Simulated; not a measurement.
## HfC (Fm-3m): vibrational entropy S against temperature, fitted and tested on a withheld row

The database entry behind the starting cell differs from later determinations by our own check (about 0.2 % long), so it need not match the best structure at ambient conditions.

System: HfC (Fm-3m), 1 Hf and 1 C in the cell. Cell as run: a = 3.258, b = 3.258, c = 3.258 Å, angles 60.0, 60.0, 60.0°, 2 atoms. From the study “Lattice dynamics of HfC (Fm-3m)”.

Method: DFT PBEsol, scalar-relativistic, plane waves, PAW; PAW set soft_1. Settings shared by all rows: cutoff 420 eV, 16×16×16 k-mesh, 4×4×4 q-mesh, Methfessel-Paxton occupations, smearing width 0.2 eV, PAW set soft 1. Spin-orbit coupling is left out, which can matter for the heavy elements here. These are harmonic frequencies at zero temperature: anharmonic shifts, linewidths and thermal expansion are left out.

Harmonic thermodynamic functions per atom, from the density of states. Interpolated from a 4×4×4 q mesh.

Computed values, one withheld:

```
temperature (K)  vibrational entropy S (J/mol-atom/K)
              0                                  0.00
             50                                  1.03
            100                                  4.97
            200                                 12.89
            300                                 19.71
            400                                 25.44
            500                                 30.27
            600                                     ?
            700                                 37.98
            800                                 41.14
            900                                 43.96
           1000                                 46.50
```

Q: Choose a law, fit it, and give the withheld vibrational entropy S (temperature = 600 K).

**Law.** At high temperature the harmonic entropy is S = 3R [ln(T/θ₀) + 1] + b/T², with kθ₀ the geometric mean of ħω, so S − 3R ln T is a straight line in 1/T² (3R = 24.943 J/(mol K), T in K). Only rows from 300 K up are used. In symbols, S − 3R ln T = c0 + c1 (10⁴/T²), with vibrational entropy S in J/mol-atom/K.

**Fit.** Least squares on 7 rows: the means are 0.0388556 for 10⁴/T² and -124.836 for S − 3R ln T; the sums about the means are Sxx = 0.00819644 and Sxy = 0.263787. So c1 = Sxy/Sxx = 32.1831 and c0 = -124.836 − c1 × 0.0388556 = -126.087.

```
temperature (K)    10⁴/T²  S − 3R ln T  computed     fit  computed − fit
            300   0.11111    -122.5617     19.71  19.761          -0.051
            400    0.0625    -124.0075     25.44  25.372           0.068
            500      0.04    -124.7435     30.27  30.214           0.056
            700  0.020408    -125.4262     37.98  37.976           0.004
            800  0.015625    -125.5969     41.14  41.153          -0.013
            900  0.012346    -125.7149     43.96  43.985          -0.025
           1000      0.01    -125.8029     46.50  46.538          -0.038
```

The intercept is 3R (1 − ln θ₀), so θ₀ = exp(1 − c0/3R) = 426 K, or 296 cm⁻¹.

**Prediction.** At temperature = 600 K, 10⁴/T² = 0.027778, the fit gives S − 3R ln T = -125.1930, so the law predicts 34.368 J/mol-atom/K. The computed value is 34.40 J/mol-atom/K, 0.032 above the prediction (0.1 % of it). The row lies between fitted rows, so this is an interpolation.

Run time: 6.4 min on 4 threads of Arm Neoverse V2, shared host (DFPT phonons, PBEsol, HfC, 2 atoms, k-mesh 16×16×16, cutoff 420 eV, q-mesh 4×4×4).

[Logs are printed without paths, hosts, clocks, repeated set-up lines and the standing remarks that a program may print on its own settings, such as how far it seeks lower states.]

[Hosts, paths, dates, database ids (printed as entryN), source tags and the programs' standing remarks are cut or masked in the printed files.]
